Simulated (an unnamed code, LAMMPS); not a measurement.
# Which site? a vacancy of O in glassy 74SiO2-21Na2O-5TiO2 (mol %) (117 atoms)

At which site of glassy 74SiO2-21Na2O-5TiO2 (mol %) (117 atoms) does a vacancy of O cost least, and what about the site decides it?

Main program and level: unnamed code; Kohn-Sham DFT, PBE, PAW (set soft_2), plane waves.

## Step 1: Starting point

The cell holds 117 atoms: 29 Si, 16 Na, 2 Ti and 70 O. Its edges and angles: a = 11.716 Å, b = 11.716 Å, c = 11.716 Å, α = 90.0°, β = 90.0°, γ = 90.0°. 117 atoms (29 Si, 16 Na, 2 Ti, 70 O) placed at random at 2.42 g/cm³, melted at 4000 K for 10 ps at fixed volume with the Morse and Coulomb pair potential with partial charges (Pedone, Malavasi, Menziani, Cormack and Segre, J. Phys. Chem. B 110, 11780 (2006)). Quenched from 4000 K to 300 K at 8 K/ps and fixed volume, held 10 ps at zero pressure, then minimised at fixed cell.

What the set-up can't give: The quench rate of 8 K/ps is many orders above laboratory rates, so the cell is likely richer in defects and strain than a real sample. The network of bonds at the start is that of the classical potential that made the cell, and needn't be the one that DFT or experiment would give. The Brillouin zone is sampled at Γ only, in a cell whose shortest periodic width is 12 Å.

## Step 2: Single point at the start

The forces at the start show how far the geometry lies from a minimum of this functional.

File input.yaml:

```yaml
crystal:
  lattice:
    - [11.7158, 0.0, 0.0]
    - [0.0, 11.7158, 0.0]
    - [0.0, 0.0, 11.7158]
  atoms:
    - { symbol: Si, position: [0.53512, 0.63854, 0.24656] }
    - { symbol: Si, position: [0.85355, 0.83377, 0.57622] }
    - { symbol: Si, position: [0.13062, 0.58238, 0.98603] }
    - { symbol: Si, position: [0.63767, 0.22234, 0.0691] }
    - { symbol: Si, position: [0.62562, 0.46627, 0.81725] }
    - { symbol: Si, position: [0.93215, 0.25847, 0.17426] }
    - { symbol: Si, position: [0.83562, 0.91364, 0.2337] }
    - { symbol: Si, position: [0.76618, 0.69477, 0.37012] }
    - { symbol: Si, position: [0.93263, 0.49634, 0.3093] }
    - { symbol: Si, position: [0.87384, 0.48381, 0.74809] }
    - { symbol: Si, position: [0.00011, 0.35471, 0.93756] }
    - { symbol: Si, position: [0.34094, 0.53567, 0.40596] }
    - { symbol: Si, position: [0.73551, 0.86096, 0.98389] }
    - { symbol: Si, position: [0.26376, 0.65869, 0.62335] }
    - { symbol: Si, position: [0.21142, 0.8901, 0.31542] }
    - { symbol: Si, position: [0.38972, 0.31776, 0.00464] }
    - { symbol: Si, position: [0.06352, 0.04166, 0.17766] }
    - { symbol: Si, position: [0.15068, 0.63653, 0.24323] }
    - { symbol: Si, position: [0.47564, 0.79374, 0.04382] }
    - { symbol: Si, position: [0.10614, 0.87405, 0.55408] }
    - { symbol: Si, position: [0.43247, 0.96298, 0.42782] }
    - { symbol: Si, position: [0.94046, 0.34884, 0.51931] }
    - { symbol: Si, position: [0.63662, 0.07835, 0.29031] }
    - { symbol: Si, position: [0.61858, 0.21399, 0.72099] }
    - { symbol: Si, position: [0.20413, 0.20622, 0.83532] }
    - { symbol: Si, position: [0.67805, 0.28722, 0.46223] }
    - { symbol: Si, position: [0.04007, 0.01307, 0.90393] }
    - { symbol: Si, position: [0.78602, 0.09927, 0.87752] }
    - { symbol: Si, position: [0.68999, 0.48243, 0.08399] }
    - { symbol: Na, position: [0.3541, 0.04422, 0.67306] }
    - { symbol: Na, position: [0.17841, 0.1299, 0.53855] }
    - { symbol: Na, position: [0.8842, 0.10164, 0.41349] }
    - { symbol: Na, position: [0.49088, 0.36969, 0.27536] }
    - { symbol: Na, position: [0.63825, 0.99151, 0.613] }
    - { symbol: Na, position: [0.45696, 0.06136, 0.91623] }
    - { symbol: Na, position: [0.38542, 0.04716, 0.16344] }
    - { symbol: Na, position: [0.90891, 0.68609, 0.10553] }
    - { symbol: Na, position: [0.62449, 0.54652, 0.54776] }
    - { symbol: Na, position: [0.24306, 0.82536, 0.90043] }
    - { symbol: Na, position: [0.9428, 0.1, 0.65306] }
    - { symbol: Na, position: [0.5082, 0.74232, 0.63812] }
    - { symbol: Na, position: [0.39401, 0.25197, 0.55295] }
    - { symbol: Na, position: [0.2184, 0.32298, 0.27754] }
    - { symbol: Na, position: [0.00733, 0.60504, 0.56106] }
    - { symbol: Na, position: [0.18851, 0.37131, 0.59745] }
    - { symbol: Ti, position: [0.93671, 0.74683, 0.8388] }
    - { symbol: Ti, position: [0.38679, 0.5816, 0.86253] }
    - { symbol: O, position: [0.59334, 0.5513, 0.15616] }
    - { symbol: O, position: [0.435, 0.6946, 0.95828] }
    - { symbol: O, position: [0.82714, 0.57255, 0.35755] }
    - { symbol: O, position: [0.98521, 0.4469, 0.43305] }
    - { symbol: O, position: [0.7369, 0.49926, 0.73799] }
    - { symbol: O, position: [0.96102, 0.96907, 0.24008] }
    - { symbol: O, position: [0.60626, 0.33317, 0.78686] }
    - { symbol: O, position: [0.60635, 0.12756, 0.16468] }
    - { symbol: O, position: [0.17773, 0.61416, 0.11235] }
    - { symbol: O, position: [0.6293, 0.24543, 0.5872] }
    - { symbol: O, position: [0.0213, 0.2452, 0.52882] }
    - { symbol: O, position: [0.02196, 0.58911, 0.26044] }
    - { symbol: O, position: [0.36178, 0.0681, 0.478] }
    - { symbol: O, position: [0.49225, 0.89678, 0.52731] }
    - { symbol: O, position: [0.93467, 0.37699, 0.2424] }
    - { symbol: O, position: [0.15481, 0.07695, 0.86195] }
    - { symbol: O, position: [0.80766, 0.53234, 0.11394] }
    - { symbol: O, position: [0.65337, 0.18235, 0.37769] }
    - { symbol: O, position: [0.77729, 0.74018, 0.50172] }
    - { symbol: O, position: [0.48074, 0.7395, 0.17122] }
    - { symbol: O, position: [0.34234, 0.67599, 0.7325] }
    - { symbol: O, position: [0.04761, 0.17544, 0.20584] }
    - { symbol: O, position: [0.03868, 0.67772, 0.9497] }
    - { symbol: O, position: [0.95014, 0.28257, 0.04067] }
    - { symbol: O, position: [0.66098, 0.48652, 0.94752] }
    - { symbol: O, position: [0.30021, 0.23826, 0.93082] }
    - { symbol: O, position: [0.73697, 0.98562, 0.29258] }
    - { symbol: O, position: [0.19778, 0.77788, 0.59387] }
    - { symbol: O, position: [0.9169, 0.4177, 0.63645] }
    - { symbol: O, position: [0.7243, 0.17378, 0.97501] }
    - { symbol: O, position: [0.04967, 0.01825, 0.04387] }
    [... 33 atom lines left out ...]
    - { symbol: O, position: [0.09202, 0.97575, 0.63513] }
    - { symbol: O, position: [0.67266, 0.34652, 0.11451] }
    - { symbol: O, position: [0.23384, 0.58127, 0.9013] }
    - { symbol: O, position: [0.25189, 0.22034, 0.71247] }
    - { symbol: O, position: [0.44384, 0.57239, 0.32186] }
    - { symbol: O, position: [0.83242, 0.18081, 0.20632] }
kpoints:
  mp_grid: { grid: [1, 1, 1] }
hamiltonian:
  xc: pbe
scf:
  occupations: { method: fixed }
output:
  forces: true
```

Command:

```console
$ dft run input.yaml --threads 4 --pin off --max-ram 8192MiB --backend cpu --events-out ev --progress --plain --runs-dir out
```

Numbers of over 12 decimals in the logs are rounded to 6 here.

Log:

```text
Engine: dft, aarch64-unknown-linux-gnu
Pseudopotentials: kind: paw
Pseudopotential: Si, paw, valence charge 4, recommended cutoff 420 eV (normal), Si.paw
Pseudopotential: Na, paw, valence charge 9, recommended cutoff 420 eV (normal), Na.paw
Pseudopotential: Ti, paw, valence charge 12, recommended cutoff 420 eV (normal), Ti.paw
Pseudopotential: O, paw, valence charge 6, recommended cutoff 420 eV (normal), O.paw
[... 5 lines on functional and potentials left out ...]
Crystal: 117 atoms, lattice volume = 1608.110 Å³
Basis set: ecut = 420 eV, 31439 PW (Γ), exchange–correlation on 160×160×160 points (8 copies of the dense FFT grid, shifted against one another)
Bands: 469, of which v1, the nominal top of the filled ones, is band 352 counted from 1 (351 counted from 0)
Symmetry: 1 space group operations
Space group: P1 (ITA 1), of the structure as read, at distance tolerance 1.2e-4 Å
k-points: 1
[... 9 lines on functional and potentials left out ...]
Initial density: superposition of atomic densities (neutral atoms: chi_scale 0, normalization atom), corrected by the library's trained network
Initial wavefunctions: pseudopotential atomic-orbital guess
Functional: x = pbe(κ = 0.804, μ = 0.219515), c = pbe(β = 0.066725)
SCF iter   1: F=—  HF=-87061.314950 eV  |F-HF|=—  |Δ(HF+E_count)|=         —  Δρ=2.11e-3  dr2=9.77e-2  ethr=1.77e-3  ⟨swp⟩=4.0  Hψ=1627  notcnv=0  defer=111
preconditioner: auto → Resta (q_TF=auto, 2.377 Å⁻¹)  ε∞=2.8  [insulator: Δε(μ)=2.722 eV  Ē_g=17.670 eV  n_scr=364 (ndim 8)  ℏωp=23.7 eV  f_vac=0.178  ε∞_Penn≈2.8]
SCF iter   2: F=—  HF=-87061.308844 eV  |F-HF|=—  |Δ(HF+E_count)|=   6.11e-3  Δρ=1.15e-3  dr2=2.25e-2  ethr=1.39e-5  ⟨swp⟩=3.0  Hψ=694  notcnv=0  defer=115
SCF iter   3: F=—  HF=-87061.312007 eV  |F-HF|=—  |Δ(HF+E_count)|=   3.16e-3  Δρ=5.83e-4  dr2=7.82e-3  ethr=3.20e-6  ⟨swp⟩=2.0  Hψ=713  notcnv=0  defer=108
automatic band count: iteration 3 solves 462 bands in place of 469: the levels show a gap, and the empty bands left out lie too high to hold charge; the band table lists the bands solved (type scf.n_extra_bands for more)
SCF iter   4: F=—  HF=-87061.312043 eV  |F-HF|=—  |Δ(HF+E_count)|=   3.63e-5  Δρ=2.57e-4  dr2=1.38e-3  ethr=1.11e-6  ⟨swp⟩=2.0  Hψ=713  notcnv=0  defer=108
SCF iter   5: F=—  HF=-87061.312040 eV  |F-HF|=—  |Δ(HF+E_count)|=   3.61e-6  Δρ=1.43e-4  dr2=3.90e-4  ethr=1.96e-7  ⟨swp⟩=2.0  Hψ=713  notcnv=0  defer=107
SCF iter   6: F=—  HF=-87061.312084 eV  |F-HF|=—  |Δ(HF+E_count)|=   4.46e-5  Δρ=5.74e-5  dr2=5.94e-5  ethr=5.53e-8  ⟨swp⟩=2.0  Hψ=713  notcnv=0  defer=105
SCF iter   7: F=—  HF=-87061.312273 eV  |F-HF|=—  |Δ(HF+E_count)|=   1.89e-4  Δρ=1.84e-5  dr2=5.90e-6  ethr=8.43e-9  ⟨swp⟩=2.0  Hψ=708  notcnv=0  defer=103
SCF iter   8: F=—  HF=-87061.312279 eV  |F-HF|=—  |Δ(HF+E_count)|=   6.12e-6  Δρ=9.83e-6  dr2=1.61e-6  ethr=8.38e-10  ⟨swp⟩=2.0  Hψ=591  notcnv=0  defer=104
SCF iter   9: F=—  HF=-87061.312280 eV  |F-HF|=—  |Δ(HF+E_count)|=   8.70e-7  Δρ=3.77e-6  dr2=2.59e-7  ethr=2.29e-10  ⟨swp⟩=2.0  Hψ=690  notcnv=0  defer=105
SCF iter  10: F=-87061.312280 eV  HF=-87061.312280 eV  |F-HF|=2.00e-8  |Δ(HF+E_count)|=   1.36e-7  Δρ=2.04e-6  dr2=8.12e-8  ethr=1.42e-11  ⟨swp⟩=4.0  Hψ=1390  notcnv=0
SCF 1 converged in 10 iterations: F = -87061.312280 eV  dr2 = 8.12e-8
  greatest PAW one-centre occupation: 0.999 electrons in one spin orbital (limit 2), on the Na atom at site 43 (counted from 0), in its partial waves of l = 0
SCF converged after 10 iterations
Free energy (F): -87061.312280 eV
Harris-Foulkes:  -87061.312280 eV  (|F-HF|=2.00e-8)
Internal energy: -87061.312280 eV  (E = F + TS)
E sigma→0 (E₀):  -87061.312280 eV
Fermi energy:    3.822111 eV
--- Per-component energies (eV) ---
  E_band       = -6114.033514
  E_kinetic    = 16310.730444
  E_local      = -59266.151639  (includes V_loc(G=0)·N_el)
  E_nonlocal   = 5922.869393
  E_hartree    = 21817.072702
  E_xc         = -7659.908734
  E_vxc        = -9092.084843  (∫ρ·V_xc dr)
  E_paw        = -32307.645647  (= ΣΔE_a)
  E_vpaw       = -3623.711259  (= ΣTr[D̂ρ^β])
  E_aug_tail   = 0.179818  (compensation charges beyond the density's cutoff)
  E_ewald      = -31878.458617
  E_smearing   = -0.000000  (= −TS)
  E_closure    = -0.000000  (closes the sum)
  Σ components = -87061.312280   (vs F -87061.312280, Δ=0.00e0)
--- Forces (eV/Å), atoms counted from 1 ---
  atom   1  Si     1.22378190    -0.34078931    -1.75187856
  atom   2  Si     1.57995026     0.36048078    -0.67223418
  atom   3  Si    -0.86256590    -0.44874373     0.00843302
  atom   4  Si    -0.38888649     1.32101481    -0.51590850
  atom   5  Si     1.09073248    -0.90732188     1.06856249
  atom   6  Si    -0.00455666    -0.75777414    -0.22133721
  atom   7  Si    -0.50047649    -0.27786956    -1.09986953
  atom   8  Si     0.80940721     0.88424582    -0.40025438
  atom   9  Si     0.01528675    -0.80522560     0.45988578
  atom  10  Si    -0.21267427    -0.43388491     0.88144658
  atom  11  Si     0.99706738     0.72309991    -0.05177730
  atom  12  Si    -0.95073046     1.42302841     0.69284266
  atom  13  Si     0.10682775     1.36920373     0.90913859
  atom  14  Si    -1.75201782    -0.89099332    -0.99376613
[...]
atom 116  O      0.39171407    -0.36556111     0.14095440
  atom 117  O     -1.81231861    -1.18189039     0.68629055
  max |Σ_I F_I| component: 1.61e-4 eV/Å
```

It took 19 s on 4 threads of Arm Neoverse V1, shared host; peak memory 2.1 GiB; 74 s of CPU time.

In the SCF lines HF is the Harris–Foulkes energy and dr2 the Hartree energy of the density residual, in eV; the loop may stop once dr2 is under the threshold and the program's other checks hold. Hψ counts applications of the Hamiltonian.

The r.m.s. force at the start is 0.80 eV/Å.

## Step 3: Relaxation

The atoms are relaxed in the fixed cell, aiming at the force tolerance of the input.

File input.yaml:

```yaml
crystal:
  lattice:
    - [11.7158, 0.0, 0.0]
    - [0.0, 11.7158, 0.0]
    - [0.0, 0.0, 11.7158]
  atoms:
    [... the 117 atom lines of step 2 ...]
kpoints:
  mp_grid: { grid: [1, 1, 1] }
hamiltonian:
  xc: pbe
scf:
  occupations: { method: fixed }
output:
  forces: true
relax:
  f_tol: 0.05
  max_steps: 120
```

Log:

```text
[...]
Crystal: 117 atoms, lattice volume = 1608.110 Å³
Basis set: ecut = 420 eV, 31439 PW (Γ), exchange–correlation on 160×160×160 points (8 copies of the dense FFT grid, shifted against one another)
Bands: 469, of which v1, the nominal top of the filled ones, is band 352 counted from 1 (351 counted from 0)
Symmetry: 1 space group operations
[...]
k-points: 1
[...]
SCF iter   1: F=—  HF=-87061.314953 eV  |F-HF|=—  |Δ(HF+E_count)|=         —  Δρ=2.11e-3  dr2=9.77e-2  ethr=1.77e-3  ⟨swp⟩=4.0  Hψ=1627  notcnv=0  defer=111
[...]
SCF iter   6: F=-87061.312256 eV  HF=-87061.312255 eV  |F-HF|=1.60e-6  |Δ(HF+E_count)|=   3.78e-5  Δρ=5.74e-5  dr2=5.96e-5  ethr=8.88e-9  ⟨swp⟩=3.0  Hψ=1409  notcnv=0
SCF 1 converged in 6 iterations: F = -87061.312256 eV  dr2 = 5.96e-5
[...]
relax step   1: F+E_penalty+E_count = -87061.31225625 eV  Δ(F+E_penalty+E_count) = +0.000e0 eV  max|allowed force component| = 2.507e0 eV/Å  Δτ_max = 0.0000 Å  (6 SCF iters, dr2 threshold 6.25e-5 eV, accepted)
[... from here on, the SCF cycles and remarks between the steps are left out ...]
relax step   2: F+E_penalty+E_count = -87063.86010368 eV  Δ(F+E_penalty+E_count) = -2.548e0 eV  max|allowed force component| = 1.310e0 eV/Å  Δτ_max = 0.1972 Å  (7 SCF iters, dr2 threshold 1.00e-4 eV, accepted)
relax step   3: F+E_penalty+E_count = -87065.61602129 eV  Δ(F+E_penalty+E_count) = -1.756e0 eV  max|allowed force component| = 5.026e-1 eV/Å  Δτ_max = 0.1860 Å  (7 SCF iters, dr2 threshold 1.00e-4 eV, accepted)
relax step   4: F+E_penalty+E_count = -87065.99580780 eV  Δ(F+E_penalty+E_count) = -3.798e-1 eV  max|allowed force component| = 3.369e-1 eV/Å  Δτ_max = 0.2000 Å  (7 SCF iters, dr2 threshold 3.72e-5 eV, accepted)
relax step   5: F+E_penalty+E_count = -87066.16866622 eV  Δ(F+E_penalty+E_count) = -1.729e-1 eV  max|allowed force component| = 1.934e-1 eV/Å  Δτ_max = 0.1951 Å  (8 SCF iters, dr2 threshold 1.67e-5 eV, accepted)
relax step   6: F+E_penalty+E_count = -87066.26345540 eV  Δ(F+E_penalty+E_count) = -9.479e-2 eV  max|allowed force component| = 2.010e-1 eV/Å  Δτ_max = 0.2000 Å  (8 SCF iters, dr2 threshold 1.23e-5 eV, accepted)
relax step   7: F+E_penalty+E_count = -87066.33476667 eV  Δ(F+E_penalty+E_count) = -7.131e-2 eV  max|allowed force component| = 3.904e-1 eV/Å  Δτ_max = 0.1567 Å  (8 SCF iters, dr2 threshold 1.33e-5 eV, accepted)
relax step   8: F+E_penalty+E_count = -87066.43552277 eV  Δ(F+E_penalty+E_count) = -1.008e-1 eV  max|allowed force component| = 5.081e-1 eV/Å  Δτ_max = 0.1967 Å  (7 SCF iters, dr2 threshold 1.00e-4 eV, accepted)
relax step   9: F+E_penalty+E_count = -87066.46699452 eV  Δ(F+E_penalty+E_count) = -3.147e-2 eV  max|allowed force component| = 6.461e-1 eV/Å  Δτ_max = 0.1950 Å  (7 SCF iters, dr2 threshold 1.00e-4 eV, accepted)
relax step  10: F+E_penalty+E_count = -87066.58233399 eV  Δ(F+E_penalty+E_count) = -1.153e-1 eV  max|allowed force component| = 1.895e-1 eV/Å  Δτ_max = 0.2000 Å  (6 SCF iters, dr2 threshold 1.00e-4 eV, accepted)
relax step  11: F+E_penalty+E_count = -87066.64306262 eV  Δ(F+E_penalty+E_count) = -6.073e-2 eV  max|allowed force component| = 1.379e-1 eV/Å  Δτ_max = 0.2000 Å  (8 SCF iters, dr2 threshold 3.09e-6 eV, accepted)
relax step  12: F+E_penalty+E_count = -87066.69497871 eV  Δ(F+E_penalty+E_count) = -5.192e-2 eV  max|allowed force component| = 1.871e-1 eV/Å  Δτ_max = 0.1955 Å  (10 SCF iters, accepted)
relax step  13: F+E_penalty+E_count = -87066.74907369 eV  Δ(F+E_penalty+E_count) = -5.409e-2 eV  max|allowed force component| = 2.778e-1 eV/Å  Δτ_max = 0.1952 Å  (7 SCF iters, dr2 threshold 1.86e-5 eV, accepted)
relax step  14: F+E_penalty+E_count = -87066.81476378 eV  Δ(F+E_penalty+E_count) = -6.569e-2 eV  max|allowed force component| = 2.446e-1 eV/Å  Δτ_max = 0.2000 Å  (7 SCF iters, dr2 threshold 7.72e-5 eV, accepted)
relax step  15: F+E_penalty+E_count = -87066.88192887 eV  Δ(F+E_penalty+E_count) = -6.717e-2 eV  max|allowed force component| = 9.672e-2 eV/Å  Δτ_max = 0.1947 Å  (7 SCF iters, dr2 threshold 4.64e-5 eV, accepted)
relax step  16: F+E_penalty+E_count = -87066.93684543 eV  Δ(F+E_penalty+E_count) = -5.492e-2 eV  max|allowed force component| = 9.584e-2 eV/Å  Δτ_max = 0.1954 Å  (10 SCF iters, accepted)
relax step  17: F+E_penalty+E_count = -87066.99040838 eV  Δ(F+E_penalty+E_count) = -5.356e-2 eV  max|allowed force component| = 8.768e-2 eV/Å  Δτ_max = 0.2000 Å  (11 SCF iters, accepted)
relax step  18: F+E_penalty+E_count = -87067.02120510 eV  Δ(F+E_penalty+E_count) = -3.080e-2 eV  max|allowed force component| = 7.160e-2 eV/Å  Δτ_max = 0.1967 Å  (8 SCF iters, dr2 threshold 6.43e-6 eV, accepted)
relax step  19: F+E_penalty+E_count = -87067.03910642 eV  Δ(F+E_penalty+E_count) = -1.790e-2 eV  max|allowed force component| = 1.010e-1 eV/Å  Δτ_max = 0.1952 Å  (8 SCF iters, dr2 threshold 3.42e-6 eV, accepted)
relax step  20: F+E_penalty+E_count = -87067.05792629 eV  Δ(F+E_penalty+E_count) = -1.882e-2 eV  max|allowed force component| = 1.178e-1 eV/Å  Δτ_max = 0.2000 Å  (8 SCF iters, dr2 threshold 6.80e-6 eV, accepted)
relax step  21: F+E_penalty+E_count = -87067.06643327 eV  Δ(F+E_penalty+E_count) = -8.507e-3 eV  max|allowed force component| = 4.660e-2 eV/Å  Δτ_max = 0.0717 Å  (6 SCF iters, dr2 threshold 1.39e-5 eV, accepted)
relax step  22: F+E_penalty+E_count = -87067.06643763 eV  Δ(F+E_penalty+E_count) = -4.353e-6 eV  max|allowed force component| = 4.675e-2 eV/Å  Δτ_max = 0.0000 Å  (5 SCF iters, accepted)
SCF converged after 5 iterations
Free energy (F): -87067.066438 eV
[...]
Internal energy: -87067.066438 eV  (E = F + TS)
E sigma→0 (E₀):  -87067.066438 eV
Fermi energy:    3.408251 eV
[...]
--- Forces (eV/Å), atoms counted from 1 ---
  atom   1  Si    -0.00843158     0.01581500    -0.00142014
  atom   2  Si     0.01782466    -0.02428943     0.01979252
  atom   3  Si    -0.03999374     0.02150134     0.00536626
  atom   4  Si    -0.01876292     0.00066142    -0.01727310
  atom   5  Si    -0.00077690     0.01196719    -0.00619223
  atom   6  Si     0.00017304    -0.03094078    -0.00316077
  atom   7  Si     0.02579233     0.02489736     0.00697870
  atom   8  Si     0.00525281    -0.00585310    -0.00778339
  atom   9  Si     0.02090903    -0.01198919    -0.00678452
  atom  10  Si     0.00781022     0.03541806     0.02997639
  atom  11  Si     0.01386669    -0.02082886    -0.02143774
  atom  12  Si     0.00657872    -0.02270957     0.01344651
  atom  13  Si    -0.00941173     0.01666010     0.00232122
  atom  14  Si     0.00197584     0.01784419     0.02306382
[...]
atom 116  O     -0.00308714    -0.00270068    -0.00027604
  atom 117  O     -0.00810174     0.00325524     0.00093129
  max |Σ_I F_I| component: 2.87e-4 eV/Å
--- Relaxed structure (22 steps of the walk, 22 accepted, 0 SCFs on fresh bases) ---
  F+E_penalty+E_count = -87067.06643763 eV   max|allowed force component| = 4.675e-2 eV/Å
  atoms:
    - { symbol: Si, position: [0.544446, 0.640519, 0.240894] }
    - { symbol: Si, position: [0.867682, 0.840195, 0.576341] }
    - { symbol: Si, position: [0.128730, 0.592715, 0.981931] }
    - { symbol: Si, position: [0.637037, 0.229890, 0.065287] }
[...]
- { symbol: O, position: [0.847870, 0.205457, 0.219542] }
```

Elapsed: 5.7 min, on 4 threads; peak memory 2.1 GiB.

The relaxation converged after 22 steps, 5.75 eV below its start, with a largest force component of 0.047 eV/Å.

(Continued in part 2 of 2.)

[Logs are printed without paths, hosts, clocks, repeated set-up lines and the standing remarks that a program may print on its own settings, such as how far it seeks lower states.]

[Hosts, paths, dates, database ids (printed as entryN), source tags and the programs' standing remarks are cut or masked in the printed files.]
